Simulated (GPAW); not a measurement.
Consider LiMoO2 (C2/m).

```xyz
8
Lattice="5.2609 -1.5555 0.0000 5.2609 1.5555 0.0000 -0.7760 0.0000 4.9359" Properties=species:S:1:pos:R:3 pbc="T T T"
Mo    7.7551    0.0000    1.0688
Mo    1.9907    0.0000    3.8671
O     8.5543    0.0000    3.1051
O     1.1915    0.0000    1.8308
O     5.7923    0.0000    4.2379
O     3.9535    0.0000    0.6980
Li    0.0000    0.0000    0.0000
Li    4.8729    0.0000    2.4679
```

Absorber: atom 7, with 4 O at 2.15 Å and 2 O at 2.18 Å (octahedral, site symmetry 2/m). Method: GPAW, LDA, excited-electron core hole (neutral cell), 32-atom cell with 6.8 Å between holes, 3×4×3 k points, dipole transitions, Gaussian full width 0.9 eV up to 4 eV, rising linearly to 3.5 eV at 25 eV.

Question: Predict the near-edge structure at the Li K edge.

Main maxima up to 24 eV above the zero (height): 1.9 eV (1.58), 4.4 eV (3.77) and 22.2 eV (0.57). A K edge sees empty p states on the absorber. The total-energy difference is 58.15 eV. One term is added: -3.34 eV, since the hole is spin-paired here and a spin-polarised one costs that much less in the free atom (computed apart). The photon energy is then 54.81 eV. The tabulated edge of the element is 54.7 eV. The functional leaves an error in such absolute values: in the free atom LDA prices this hole 1.0 eV below PBE (computed apart), and PBE is itself good to a few eV.

The Li K spectrum (energy from the lowest empty level; intensity scaled to a mean of 1 over the first 20 eV; polarised curves are means over the symmetry-equivalent atoms):

```tsv
E (eV)	isotropic	ε ∥ x	ε ∥ y	ε ∥ z
-2.0	0.00	0.00	0.00	0.00
-1.5	0.00	0.00	0.00	0.00
-1.0	0.00	0.00	0.00	0.00
-0.5	0.00	0.01	0.01	0.00
0.0	0.05	0.05	0.04	0.05
0.5	0.21	0.21	0.13	0.28
1.0	0.57	0.63	0.33	0.74
1.5	1.25	1.50	0.80	1.46
2.0	1.54	1.71	1.39	1.52
2.5	0.89	0.93	0.99	0.74
3.0	0.55	0.69	0.41	0.55
3.5	1.40	1.46	0.85	1.90
4.0	3.09	2.56	2.64	4.08
4.5	3.76	2.71	4.20	4.35
5.0	3.17	2.74	3.93	2.83
5.5	2.73	3.28	3.17	1.75
6.0	2.26	2.83	2.51	1.43
6.5	1.87	2.11	1.99	1.52
7.0	1.83	2.15	1.68	1.67
7.5	1.75	2.11	1.57	1.57
8.0	1.55	1.73	1.59	1.32
8.5	1.35	1.33	1.63	1.09
9.0	1.14	0.98	1.49	0.94
9.5	0.91	0.65	1.17	0.91
10.0	0.75	0.43	0.88	0.94
10.5	0.65	0.34	0.68	0.92
11.0	0.55	0.30	0.53	0.83
11.5	0.48	0.27	0.44	0.73
12.0	0.42	0.25	0.37	0.63
12.5	0.37	0.24	0.32	0.54
13.0	0.32	0.26	0.26	0.45
13.5	0.29	0.28	0.22	0.37
14.0	0.27	0.33	0.19	0.30
14.5	0.27	0.37	0.18	0.26
15.0	0.27	0.39	0.19	0.22
15.5	0.27	0.38	0.21	0.21
16.0	0.27	0.36	0.24	0.22
16.5	0.29	0.34	0.28	0.25
17.0	0.31	0.35	0.32	0.27
17.5	0.34	0.39	0.34	0.29
18.0	0.37	0.46	0.35	0.30
18.5	0.40	0.53	0.34	0.32
19.0	0.43	0.59	0.34	0.34
19.5	0.45	0.63	0.35	0.38
20.0	0.48	0.63	0.38	0.44
20.5	0.51	0.61	0.42	0.50
21.0	0.54	0.58	0.47	0.55
21.5	0.56	0.55	0.53	0.59
22.0	0.57	0.52	0.57	0.61
22.5	0.56	0.49	0.60	0.61
23.0	0.55	0.47	0.60	0.58
23.5	0.52	0.45	0.58	0.53
24.0	0.49	0.44	0.54	0.48
24.5	0.46	0.44	0.50	0.43
25.0	0.44	0.44	0.46	0.40
25.5	0.42	0.44	0.43	0.39
26.0	0.41	0.44	0.40	0.38
26.5	0.40	0.43	0.38	0.39
27.0	0.39	0.42	0.36	0.40
27.5	0.39	0.40	0.34	0.41
28.0	0.38	0.39	0.34	0.42
28.5	0.38	0.37	0.34	0.42
29.0	0.38	0.36	0.35	0.42
29.5	0.37	0.34	0.36	0.42
30.0	0.37	0.33	0.37	0.42
30.5	0.37	0.32	0.38	0.42
31.0	0.37	0.30	0.40	0.42
31.5	0.38	0.30	0.41	0.42
32.0	0.38	0.29	0.42	0.42
```

The unit cell's mesh shows no gap over 0.35 eV. That is right for a metallic compound; for a small-gap or correlated insulator it would be the fault of the functional or of the assumed magnetic order, and the hole would be screened too well. The crystal has 2 inequivalent Li sites and not all are shown here, while a measurement adds them all. The mesh is coarse (0.33 Å⁻¹ between points), so small maxima may be mesh ripples. The structure is a computed Materials Project entry and may be a hypothetical form.

Measured cost of the runs behind these results (GPAW, LDA, LiMoO2, cutoff 500 eV), all on 4 MPI ranks of Arm Neoverse N1, shared host:

| run | atoms | k-mesh | spectrum's k-mesh | empty bands | core hole | wall time |
| --- | --- | --- | --- | --- | --- | --- |
| SCF | 8 | 8×8×5 | – | – | – | 2.2 min |
| core-level spectrum | 32 | 3×3×3 | 3×4×3 | 235 | XCH | 27 min |

[Banner, clock and machine lines of the logs are left out without a mark of their own.]

[Logs are printed without paths, hosts, clocks, repeated set-up lines and the standing remarks that a program may print on its own settings, such as how far it seeks lower states.]

[Hosts, paths, dates, database ids (printed as entryN), source tags and the programs' standing remarks are cut or masked in the printed files.]

[Lists of maxima count a maximum above −3 eV only where it reaches 4 % of the highest in the window and stands out from its surroundings by 2 % of it (1.5 % where it reaches 55 %); shoulders and weaker maxima are passed over, and of the rest the first, up to two pre-edge ones and the few strongest are named.]
